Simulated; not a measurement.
**The vacancy V_Al in AlN (F-43m) at charge −1**

One charge state (−1) of a vacancy in AlN (F-43m), run in a cell of 54 host atoms with 1 Al taken out.

Main program and level: unnamed code; plane-wave PAW DFT, r2SCAN; relaxation and single points of a defect supercell at fixed charge in a uniform background.

**1. The starting structure**

The cell holds 53 atoms: 26 Al and 27 N. Cell: a = 9.547 Å, b = 9.547 Å, c = 9.547 Å, α = 60.0°, β = 60.0°, γ = 60.0°. It derives from AlN (space group F-43m). Nearest the centre at fractional (0.333, 0.667, 0.667): N18 at 1.95 Å, N35 at 1.95 Å, N34 at 1.95 Å, N30 at 1.95 Å, Al31 at 3.18 Å, Al25 at 3.18 Å, Al23 at 3.18 Å, Al5 at 3.18 Å. The cell carries charge −1.

As a file:

```xyz
53
Lattice="0.0000 6.7508 6.7508 6.7508 0.0000 6.7508 6.7508 6.7508 0.0000" Properties=species:S:1:pos:R:3 pbc="T T T"
Al    0.0000    0.0000    0.0000
N     1.1251    1.1251    1.1251
Al    2.2503    2.2503    0.0000
N     3.3754    3.3754    1.1251
Al    4.5005    4.5005    0.0000
N     5.6257    5.6257    1.1251
Al    2.2503    0.0000    2.2503
N     3.3754    1.1251    3.3754
Al    4.5005    2.2503    2.2503
N     5.6257    3.3754    3.3754
Al    6.7508    4.5005    2.2503
N     7.8760    5.6257    3.3754
Al    4.5005    0.0000    4.5005
N     5.6257    1.1251    5.6257
Al    6.7508    2.2503    4.5005
N     7.8760    3.3754    5.6257
Al    9.0011    4.5005    4.5005
N    10.1262    5.6257    5.6257
Al    0.0000    2.2503    2.2503
N     1.1251    3.3754    3.3754
Al    2.2503    4.5005    2.2503
N     3.3754    5.6257    3.3754
Al    4.5005    6.7508    2.2503
N     5.6257    7.8760    3.3754
Al    2.2503    2.2503    4.5005
N     3.3754    3.3754    5.6257
Al    4.5005    4.5005    4.5005
N     5.6257    5.6257    5.6257
Al    6.7508    6.7508    4.5005
N     7.8760    7.8760    5.6257
Al    4.5005    2.2503    6.7508
N     5.6257    3.3754    7.8760
Al    6.7508    4.5005    6.7508
N     7.8760    5.6257    7.8760
N    10.1262    7.8760    7.8760
Al    0.0000    4.5005    4.5005
N     1.1251    5.6257    5.6257
Al    2.2503    6.7508    4.5005
N     3.3754    7.8760    5.6257
Al    4.5005    9.0011    4.5005
N     5.6257   10.1262    5.6257
Al    2.2503    4.5005    6.7508
N     3.3754    5.6257    7.8760
Al    4.5005    6.7508    6.7508
N     5.6257    7.8760    7.8760
Al    6.7508    9.0011    6.7508
N     7.8760   10.1262    7.8760
Al    4.5005    4.5005    9.0011
N     5.6257    5.6257   10.1262
Al    6.7508    6.7508    9.0011
N     7.8760    7.8760   10.1262
Al    9.0011    9.0011    9.0011
N    10.1262   10.1262   10.1262
```

The host's dielectric constants go in as inputs: 4.64 for the electrons alone, 8.51 with the ions, computed on the host (DFPT, PBEsol, on the r2SCAN cell), and a cell off the functional's own equilibrium shifts the ionic part.

The relaxed host is scaled by +3.0 % along all axes; the dielectric constants are those of the unstrained host.

The cell's shortest repeat is 9.5 Å.

The total moment is held at 2 μB.

**2. Relaxation, r2SCAN**

Each atom starts 0.05 Å or so off its site in a random direction: a symmetric start keeps its symmetry, and would miss off-centre moves and Jahn–Teller distortions. Forces are taken at one point at (¼, ¼, ¼). The cell holds 1 electron more than the neutral one, with a uniform background that keeps it neutral on the whole. The moment is locked at 2 μB to get this spin state; other moments, where tried, are runs of their own.

qm1_M2.relax/input.yaml reads:

```yaml
crystal:
  lattice:
    - [0.0, 2.25027185, 2.25027185]
    - [2.25027185, 0.0, 2.25027185]
    - [2.25027185, 2.25027185, 0.0]
  atoms:
    - { symbol: Al, position: [0.0, 0.0, 0.0] }
    - { symbol: "N", position: [0.25, 0.25, 0.25] }
  supercell: [3, 3, 3]
  defects: [{ vacancy: 34 }]
total_charge: -1
basis:
  ecutwfc: 500
  xc_grid: 2
hamiltonian:
  xc: r2scan
  pseudopotentials: { kind: paw, paw: { folder: soft_1 } }
kpoints:
  mp_grid: { grid: [1, 1, 1], shift: [0.25, 0.25, 0.25] }
magnetization:
  spin_polarized: true
  initial_magnetization: 2
  spin_locking: { lock_magnetization: hard }
scf:
  occupations: { method: fixed }
  max_iter: 100
output:
  forces: true
  charged_corrections: { epsilon: 4.64, static_epsilon: 8.51 }
relax:
  f_tol: 0.02
  max_steps: 80
  random_displacement: { amplitude: 0.05, seed: 2828 }
checkpoint:
  write: "../qm1_M2.relax.run"
  compress: false
  write_wavefunctions: true
  write_every: 100000
```

Run with:

```sh
$ dft run input.yaml --threads 8 --pin off --max-ram 15073MiB --backend cpu --events-out ev --progress --plain --runs-dir out
```

Numbers of over 12 decimals in the logs are rounded to 6 here.

Log:

```text
[... repeated set-up lines and file paths are left out, and long positions are rounded to six places ...]
Warning: This run holds its total moment fixed (magnetization.spin_locking.lock_magnetization: hard) and mixes its density by anderson or broyden (scf.mixing.algorithm, typed or taken by auto). [...]
Engine: dft, x86_64-unknown-linux-gnu
Pseudopotentials: kind: paw
Pseudopotential: Al, paw, valence charge 3, recommended cutoff 500 eV (meta_gga), soft_1/Al.paw
Pseudopotential: N, paw, valence charge 5, recommended cutoff 500 eV (meta_gga), soft_1/N.paw
Functional definition: r2SCAN
  parameter k0 = 0.174
  parameter k1 = 0.065
  parameter a1 = 4.9479
  exchange = r2scan_x(k0 = k0, k1 = k1, a1 = a1)
  correlation = r2scan_c
Crystal: 53 atoms, lattice volume = 615.317 Å³
Basis set: ecut = 500 eV, 15593 PW (Γ), exchange–correlation on 144×144×144 points (8 copies of the dense FFT grid, shifted against one another)
Bands: 161, of which v1, the nominal top of the filled ones, is band 107 counted from 1 (106 counted from 0)
Symmetry: 1 space group operations
k-points: 1
Non-local potential: Al, projectors of the file, l = 0: 2, l = 1: 2, l = 2: 1
Non-local potential: N, projectors of the file, l = 0: 2, l = 1: 2, l = 2: 1
PAW form: soft (Blöchl's): semilocal exchange-correlation on the pseudo side does not see the compensation charge
PAW frozen core: Al, regenerated for the run's functional (the file was generated under x = pbe(κ = 0.804, μ = 0.219515), c = pbe(β = 0.066725))
PAW frozen core: N, regenerated for the run's functional (the file was generated under x = pbe(κ = 0.804, μ = 0.219515), c = pbe(β = 0.066725))
PAW one-centre angular grid: Al, 302 points (default); XC on 160 Gauss nodes
PAW one-centre angular grid: N, 302 points (default); XC on 160 Gauss nodes
Initial density: superposition of atomic densities (chi_scale 0.1, normalization cell, long waves kept (reshape's long-wave potential 0.15 eV rms))
Starting moments: Σ|m| = 2 μB on 53 of 53 sites
Initial wavefunctions: pseudopotential atomic-orbital guess
Functional: x = r2scan, c = r2scan; τ floored in thin density (d = 2e-4 eV/Å³)
SCF iter   1: F=—  HF=-24524.880581 eV  |F-HF|=—  |Δ(HF+E_count)|=         —  Δρ=5.97e-2 (↑5.82e-2 ↓5.97e-2)  dr2=1.06e2  dr2_τ=2.97e0  dr2_m=8.71e-1  M=2.000 μB ∫|m|=2.036 μB  β_m=1.20  ethr=3.10e-3  ⟨swp⟩=5.0  Hψ=1056  notcnv=0  defer=98
preconditioner: auto → Resta (q_TF=auto, 2.288 Å⁻¹)  ε∞=3.4  [insulator: Δε(μ)=0.292 eV  Ē_g=14.129 eV  n_scr=136 (ndim 8)  ℏωp=21.9 eV  f_vac=0.000  ε∞_Penn≈3.4]
spin=Collinear: Resta preconditioning applied to the charge; magnetization (m = ρ↑ − ρ↓) channel mixes plain (no charge-response kernel on spin).
SCF iter   2: F=—  HF=-24505.773320 eV  |F-HF|=—  |Δ(HF+E_count)|=    1.91e1  Δρ=3.06e-2 (↑3.06e-2 ↓3.05e-2)  dr2=2.88e1  dr2_τ=2.37e-1  dr2_m=7.61e-3  M=2.000 μB ∫|m|=2.270 μB  β_m=1.20  ethr=3.10e-3  ⟨swp⟩=3.0  Hψ=564  notcnv=0  defer=101  κ⁻¹=1.0e0(r=1)
SCF iter   3: F=—  HF=-24503.637438 eV  |F-HF|=—  |Δ(HF+E_count)|=    2.14e0  Δρ=1.68e-2 (↑1.68e-2 ↓1.67e-2)  dr2=4.38e0  dr2_τ=4.47e-2  dr2_m=9.17e-3  M=2.000 μB ∫|m|=2.362 μB  β_m=1.20  ethr=3.10e-3  ⟨swp⟩=2.0  Hψ=498  notcnv=0  defer=102  κ⁻¹=6.5e-2(r=2)
SCF iter   4: F=—  HF=-24504.163898 eV  |F-HF|=—  |Δ(HF+E_count)|=   5.26e-1  Δρ=1.10e-2 (↑1.07e-2 ↓1.10e-2)  dr2=1.59e0  dr2_τ=2.06e-2  dr2_m=7.04e-3  M=2.000 μB ∫|m|=2.368 μB  β_m=1.20  ethr=2.05e-3  ⟨swp⟩=2.0  Hψ=284  notcnv=0  defer=104  κ⁻¹=9.4e-3(r=3)
SCF iter   5: F=—  HF=-24504.278843 eV  |F-HF|=—  |Δ(HF+E_count)|=   1.15e-1  Δρ=3.11e-3 (↑3.00e-3 ↓3.11e-3)  dr2=1.79e-1  dr2_τ=2.91e-3  dr2_m=2.06e-3  M=2.000 μB ∫|m|=2.365 μB  β_m=1.20  ethr=7.42e-4  ⟨swp⟩=2.0  Hψ=399  notcnv=0  defer=102  κ⁻¹=1.9e-3(r=4)
SCF iter   6: F=—  HF=-24504.296320 eV  |F-HF|=—  |Δ(HF+E_count)|=   1.75e-2  Δρ=2.37e-3 (↑1.53e-3 ↓2.37e-3)  dr2=5.20e-2  dr2_τ=1.65e-3  dr2_m=8.57e-3  M=2.000 μB ∫|m|=2.370 μB  β_m=1.20  ethr=8.39e-5  ⟨swp⟩=2.0  Hψ=409  notcnv=0  defer=104  κ⁻¹=8.5e-4(r=5)
SCF iter   7: F=—  HF=-24504.319753 eV  |F-HF|=—  |Δ(HF+E_count)|=   2.34e-2  Δρ=3.98e-3 (↑9.62e-4 ↓3.98e-3)  dr2=1.70e-1  dr2_τ=2.54e-3  dr2_m=2.11e-2  M=2.000 μB ∫|m|=2.369 μB  β_m=1.20  ethr=2.43e-5  ⟨swp⟩=2.5  Hψ=403  notcnv=0  defer=104  κ⁻¹=1.9e-4(r=6)
SCF iter   8: F=—  HF=-24504.320681 eV  |F-HF|=—  |Δ(HF+E_count)|=   9.28e-4  Δρ=3.00e-3 (↑9.59e-4 ↓3.00e-3)  dr2=1.02e-1  dr2_τ=1.46e-3  dr2_m=1.10e-2  M=2.000 μB ∫|m|=2.362 μB  β_m=1.20  ethr=2.43e-5  ⟨swp⟩=2.0  Hψ=453  notcnv=0  defer=104  κ⁻¹=2.9e-5(r=7)
SCF iter   9: F=—  HF=-24504.320447 eV  |F-HF|=—  |Δ(HF+E_count)|=   2.34e-4  Δρ=8.29e-4 (↑7.51e-4 ↓8.29e-4)  dr2=9.08e-3  dr2_τ=1.83e-4  dr2_m=3.00e-4  M=2.000 μB ∫|m|=2.361 μB  β_m=1.20  ethr=2.43e-5  ⟨swp⟩=3.0  Hψ=416  notcnv=0  defer=104  κ⁻¹=1.3e-5(r=8)
SCF iter  10: F=—  HF=-24504.322316 eV  |F-HF|=—  |Δ(HF+E_count)|=   1.87e-3  Δρ=4.80e-4 (↑3.74e-4 ↓4.80e-4)  dr2=2.76e-3  dr2_τ=4.60e-5  dr2_m=1.38e-4  M=2.000 μB ∫|m|=2.363 μB  β_m=1.20  ethr=4.24e-6  ⟨swp⟩=2.0  Hψ=455  notcnv=0  defer=104  κ⁻¹=1.5e-5(r=8)
SCF iter  11: F=—  HF=-24504.322790 eV  |F-HF|=—  |Δ(HF+E_count)|=   4.74e-4  Δρ=2.71e-4 (↑2.36e-4 ↓2.71e-4)  dr2=9.75e-4  dr2_τ=1.40e-5  dr2_m=2.12e-5  M=2.000 μB ∫|m|=2.361 μB  β_m=1.20  ethr=1.29e-6  ⟨swp⟩=2.0  Hψ=392  notcnv=0  defer=104  κ⁻¹=1.1e-4(r=8)
SCF iter  12: F=—  HF=-24504.323132 eV  |F-HF|=—  |Δ(HF+E_count)|=   3.42e-4  Δρ=1.70e-4 (↑5.73e-5 ↓1.70e-4)  dr2=3.55e-4  dr2_τ=4.80e-6  dr2_m=3.26e-5  M=2.000 μB ∫|m|=2.359 μB  β_m=1.20  ethr=4.56e-7  ⟨swp⟩=2.0  Hψ=396  notcnv=0  defer=104  κ⁻¹=4.1e-5(r=8)
SCF iter  13: F=—  HF=-24504.323138 eV  |F-HF|=—  |Δ(HF+E_count)|=   5.88e-6  Δρ=4.46e-5 (↑3.57e-5 ↓4.46e-5)  dr2=3.22e-5  dr2_τ=4.03e-7  dr2_m=1.00e-6  M=2.000 μB ∫|m|=2.359 μB  β_m=1.20  ethr=1.66e-7  ⟨swp⟩=2.0  Hψ=387  notcnv=0  defer=104  κ⁻¹=3.5e-5(r=8)
SCF iter  14: F=—  HF=-24504.323140 eV  |F-HF|=—  |Δ(HF+E_count)|=   2.23e-6  Δρ=2.97e-5 (↑1.74e-5 ↓2.97e-5)  dr2=9.85e-6  dr2_τ=1.77e-7  dr2_m=8.54e-7  M=2.000 μB ∫|m|=2.359 μB  β_m=1.20  ethr=4.67e-9  ⟨swp⟩=4.0  Hψ=797  notcnv=0  κ⁻¹=1.1e-5(r=8)
SCF iter  15: F=-24504.323139 eV  HF=-24504.323140 eV  |F-HF|=6.05e-7  |Δ(HF+E_count)|=   1.13e-8  Δρ=1.51e-5 (↑1.19e-5 ↓1.51e-5)  dr2=2.52e-6  dr2_τ=5.03e-8  dr2_m=9.99e-8  M=2.000 μB ∫|m|=2.359 μB  ethr=4.60e-9  ⟨swp⟩=3.0  Hψ=714  notcnv=0
SCF 1 converged in 15 iterations: F = -24504.323139 eV  dr2 = 2.52e-6
  greatest PAW one-centre occupation: 0.818 electrons in one spin orbital (limit 2), on the N atom at site 29 (counted from 0), in its partial waves of l = 0
relax step   1: F+E_penalty+E_count = -24504.32313949 eV  Δ(F+E_penalty+E_count) = +0.000e0 eV  max|allowed force component| = 2.290e0 eV/Å  Δτ_max = 0.0000 Å  (15 SCF iters, dr2 threshold 1.00e-5 eV, accepted)
[... the SCF cycles and remarks between the steps are left out from here to the last step ...]
relax step   2: F+E_penalty+E_count = -24506.31145355 eV  Δ(F+E_penalty+E_count) = -1.988e0 eV  max|allowed force component| = 1.310e0 eV/Å  Δτ_max = 0.1949 Å  (10 SCF iters, dr2 threshold 1.00e-4 eV, accepted)
relax step   3: F+E_penalty+E_count = -24507.02982616 eV  Δ(F+E_penalty+E_count) = -7.184e-1 eV  max|allowed force component| = 3.597e-1 eV/Å  Δτ_max = 0.1655 Å  (10 SCF iters, dr2 threshold 1.00e-4 eV, accepted)
relax step   4: F+E_penalty+E_count = -24507.07253655 eV  Δ(F+E_penalty+E_count) = -4.271e-2 eV  max|allowed force component| = 9.162e-2 eV/Å  Δτ_max = 0.0172 Å  (9 SCF iters, dr2 threshold 9.76e-6 eV, accepted)
relax step   5: F+E_penalty+E_count = -24507.07981233 eV  Δ(F+E_penalty+E_count) = -7.276e-3 eV  max|allowed force component| = 6.008e-2 eV/Å  Δτ_max = 0.0123 Å  (11 SCF iters, dr2 threshold 5.45e-7 eV, accepted)
relax step   6: F+E_penalty+E_count = -24507.08103119 eV  Δ(F+E_penalty+E_count) = -1.219e-3 eV  max|allowed force component| = 3.906e-2 eV/Å  Δτ_max = 0.0048 Å  (10 SCF iters, accepted)
relax step   7: F+E_penalty+E_count = -24507.08193774 eV  Δ(F+E_penalty+E_count) = -9.065e-4 eV  max|allowed force component| = 1.391e-2 eV/Å  Δτ_max = 0.0077 Å  (11 SCF iters, dr2 threshold 6.45e-7 eV, accepted)
iter 1 solved again at ethr=2.03e-11 eV; its pass at ethr=3.10e-3 eV (dr2=4.34e-8 eV) is discarded
SCF iter   1: F=—  HF=-24507.081938 eV  |F-HF|=—  |Δ(HF+E_count)|=         —  Δρ=1.60e-6 (↑1.51e-6 ↓1.60e-6)  dr2=4.33e-8  dr2_τ=6.56e-10  dr2_m=1.72e-9  M=2.000 μB ∫|m|=2.346 μB  β_m=1.20  ethr=2.03e-11  ⟨swp⟩=1.0  Hψ=760  notcnv=0  defer=98
SCF iter   2: F=-24507.081938 eV  HF=-24507.081938 eV  |F-HF|=2.45e-8  |Δ(HF+E_count)|=   2.34e-8  Δρ=1.26e-6 (↑1.06e-6 ↓1.26e-6)  dr2=2.76e-8  dr2_τ=2.79e-10  dr2_m=5.73e-10  M=2.000 μB ∫|m|=2.346 μB  ethr=2.03e-11  ⟨swp⟩=3.0  Hψ=665  notcnv=0
SCF 8 converged in 2 iterations: F = -24507.081938 eV  dr2 = 2.76e-8
relax step   8: F+E_penalty+E_count = -24507.08193775 eV  Δ(F+E_penalty+E_count) = -5.432e-9 eV  max|allowed force component| = 1.391e-2 eV/Å  Δτ_max = 0.0000 Å  (2 SCF iters, accepted)
NSCF: frozen V_eff on 1 k-points
the band table was solved once a step of the walk had ended and its energy, with any forces and stress, was formed, with the checks that follow a solve (1945 applications of the Hamiltonian). They found nothing against the state; [...]
iter 1 solved again at ethr=1.29e-11 eV; its pass at ethr=3.10e-3 eV (dr2=2.77e-8 eV) is discarded
SCF iter   1: F=—  HF=-24507.081938 eV  |F-HF|=—  |Δ(HF+E_count)|=         —  Δρ=1.26e-6 (↑1.06e-6 ↓1.26e-6)  dr2=2.76e-8  dr2_τ=2.78e-10  dr2_m=5.74e-10  M=2.000 μB ∫|m|=2.346 μB  β_m=1.20  ethr=1.29e-11  ⟨swp⟩=1.0  Hψ=900  notcnv=0
SCF iter   2: F=-24507.081938 eV  HF=-24507.081938 eV  |F-HF|=1.42e-8  |Δ(HF+E_count)|=   1.23e-8  Δρ=9.81e-7 (↑8.36e-7 ↓9.81e-7)  dr2=1.87e-8  dr2_τ=1.34e-10  dr2_m=1.90e-10  M=2.000 μB ∫|m|=2.346 μB  ethr=1.29e-11  ⟨swp⟩=3.0  Hψ=627  notcnv=0
SCF 9 converged in 2 iterations: F = -24507.081938 eV  dr2 = 1.87e-8
NSCF: frozen V_eff on 1 k-points
the band table was solved once a step of the walk had ended and its energy, with any forces and stress, was formed, with the checks that follow a solve (1311 applications of the Hamiltonian). They found nothing against the state; [...]
SCF converged after 2 iterations
Stability not checked: this state was not tested for a lower state beside it, because the mixer in use, unlike msr1, does not test its closes by its own steps (another_mixer; see scf.mixing.algorithm and scf.lower_state_search)
Magnetization: 2.0000 μB (108.0000 up, 106.0000 down)
Absolute magnetization: 2.3500 μB (∫|ρ↑−ρ↓|, with the PAW one-centre terms)
Spin contamination: 0.0274 ħ² per cell (⟨S²⟩ above its minimum at these occupations)
Per-site moments (μB) at R_I (Å): [(-6.891253808080347e-6, 0.801312), (-0.000446356, 0.803961), (2.3606523486437657e-5, 0.802367), [... 50 left out ...]
Free energy (F): -24507.081938 eV
Harris-Foulkes:  -24507.081938 eV  (|F-HF|=1.42e-8)
Internal energy: -24507.081938 eV  (E = F + TS)
E sigma→0 (E₀):  -24507.081938 eV
Fermi energy:    6.981238 (↑ 6.751847, ↓ 6.981238) eV
--- Per-component energies (eV) ---
  E_band       = 88.107906
  E_kinetic    = 4151.405975
  E_local      = -6134.825805  (includes V_loc(G=0)·N_el)
  E_nonlocal   = 1154.644271
  E_hartree    = 2255.743336
  E_xc         = -2538.537549
  E_vxc        = -3117.095489  (∫ρ·V_xc dr)
  E_paw        = -15846.204234  (= ΣΔE_a)
  E_vpaw       = -646.000096  (= ΣTr[D̂ρ^β])
  E_aug_tail   = 0.000016  (compensation charges beyond the density's cutoff)
  E_vtau       = 168.492412  (kinetic-family band-sum trace: ∫τ·v_τ [+ j·A + Jᵃ·Aᵃ] dr)
  E_ewald      = -7546.946889
  E_core_change = -2.361060  (= ΣΔE_core)
  E_smearing   = -0.000000  (= −TS)
  E_closure    = -0.000000  (closes the sum)
  E_deformation_potential = -15.333754  (in the stress; not in F)
  Σ components = -24507.081938   (vs F -24507.081938, Δ=0.00e0)
--- Forces (eV/Å), atoms counted from 1 ---
  atom   1  Al     0.01367958    -0.00091687     0.00215574
  atom   2  N     -0.00660932    -0.00161476    -0.00239582
  [... 2 atoms left out ...]
  atom   5  Al     0.00495489     0.00314212    -0.00147158
  [... 7 atoms left out ...]
  atom  13  Al     0.00372549     0.00082381     0.00416742
  [... 4 atoms left out ...]
  atom  18  N      0.00066907    -0.00450684    -0.00416559
  [... 4 atoms left out ...]
  atom  23  Al     0.00535902    -0.00528932    -0.00032756
  [... 1 atom left out ...]
  atom  25  Al     0.00383159    -0.00409411     0.00436032
  [... 4 atoms left out ...]
  atom  30  N     -0.00421895     0.00145596    -0.00151687
  atom  31  Al     0.00953244    -0.00380896     0.00842609
  [... 2 atoms left out ...]
  atom  34  N     -0.00276265    -0.00028348     0.00267121
  atom  35  N      0.00114418     0.00116588    -0.00566574
  [... 16 atoms left out ...]
  atom  52  Al    -0.00455546    -0.00433743     0.00709623
  [... 1 atom left out ...]
  max |Σ_I F_I| component: 1.22e-2 eV/Å
--- Charged-cell corrections in eV (Makov–Payne, q = -1.000 e, ε = 8.510) ---
  F (periodic)     = -24507.081938  (uncorrected; the corrections below are reported, never added to it)
  E_corr1          = +0.287298  (monopole, q²α_M/2εL)
  F Makov-Payne    = -24506.794640  (F + E_corr1; no measured alignment; for a localised charge, not one spread in a band: unchecked)
  no potential alignment in this run, which stands beside a crystal: run the host's input off dft write-host-input, and read the two finished runs by dft place-levels (neither reads a slab, a wire or a sheet, whose cell leaves a vacuum)
--- Band table (eV) ---
  k-point 0 ↑: bands = ["-9.7309", "-9.0829", "-8.7595", "-8.7589", [... 153 left out ...] "16.1069", "16.1469", "16.6064", "16.9456"]
  k-point 0 ↓: bands = ["-9.6604", "-9.0176", "-8.6674", "-8.6670", [... 153 left out ...] "16.1628", "16.1724", "16.6164", "16.9736"]
--- Relaxed structure (8 steps of the walk, 8 accepted, 0 SCFs on fresh bases) ---
  F+E_penalty+E_count = -24507.08193775 eV   max|allowed force component| = 1.391e-2 eV/Å
  atoms:
    - { symbol: Al, position: [-0.000247, -0.000884, -0.000712] }
    - { symbol: N, position: [0.082688, 0.083510, 0.083640] }
    [... 2 atoms left out ...]
    - { symbol: Al, position: [-0.000547, 0.001581, 0.666364] }
    [... 7 atoms left out ...]
    - { symbol: Al, position: [-0.000535, 0.666237, 0.001701] }
    [... 4 atoms left out ...]
    - { symbol: N, position: [0.044045, 0.762627, 0.762750] }
    [... 4 atoms left out ...]
    - { symbol: Al, position: [0.335685, -0.007167, 0.669817] }
    [... 1 atom left out ...]
    - { symbol: Al, position: [0.332274, 0.333399, 0.001747] }
    [... 4 atoms left out ...]
    - { symbol: N, position: [0.428587, 0.378041, 0.762801] }
    - { symbol: Al, position: [0.335680, 0.669585, -0.007032] }
    [... 2 atoms left out ...]
    - { symbol: N, position: [0.428617, 0.762635, 0.378088] }
    - { symbol: N, position: [0.426222, 0.760245, 0.760343] }
    [... 16 atoms left out ...]
    - { symbol: Al, position: [0.658817, 0.669648, 0.669872] }
    [... 1 atom left out ...]
```

It took 44 s on 8 threads of Intel Xeon 6975P-C (Granite Rapids), shared host; peak memory 2 GiB; 4.8 min of CPU time.

Relaxation path:

```csv
step,energy less that of the first step (eV),largest force component (eV/Å)
1,0.0000,2.2902
2,-1.9883,1.3096
3,-2.7067,0.3597
4,-2.7494,0.0916
5,-2.7567,0.0601
6,-2.7579,0.0391
7,-2.7588,0.0139
8,-2.7588,0.0139
```

The atoms that moved most (Å, from the sites as typed, ahead of the random displacement, the mean shift of all atoms taken out):

```csv
atom,dx,dy,dz,length
N34,-0.174,-0.174,0.172,0.301
N30,-0.174,0.172,-0.174,0.300
N18,0.172,-0.174,-0.174,0.300
N35,0.140,0.140,0.140,0.242
Al52,0.042,-0.026,-0.027,0.057
Al23,-0.026,0.042,-0.026,0.056
Al31,-0.027,-0.026,0.042,0.056
Al33,-0.019,-0.019,-0.003,0.027
```

The largest force component ends at 0.0139 eV/Å, within the tolerance of 0.02 eV/Å. The energy fell by 2.76 eV, counted from the randomly displaced start.

The atoms nearest to the centre after the run:

```csv
atom,distance (Å)
N35,2.184
N34,2.250
N30,2.250
N18,2.255
Al52,3.137
Al23,3.140
Al31,3.141
Al50,3.186
Al46,3.186
Al21,3.188
Al25,3.190
Al5,3.193
Al13,3.193
Al29,3.213
Al33,3.213
Al17,3.216
```

(Continued in part 2 of 2.)

[Logs are printed without paths, hosts, clocks, repeated set-up lines and the standing remarks that a program may print on its own settings, such as how far it seeks lower states.]

[Hosts, paths, dates, database ids (printed as entryN), source tags and the programs' standing remarks are cut or masked in the printed files.]

[A defect's name tells the site on which it was built; relaxed atoms can leave that site.]

[For some hosts the program warned that the k-mesh of the response run may be too coarse for force constants and the static dielectric constant; such warnings are not shown here.]
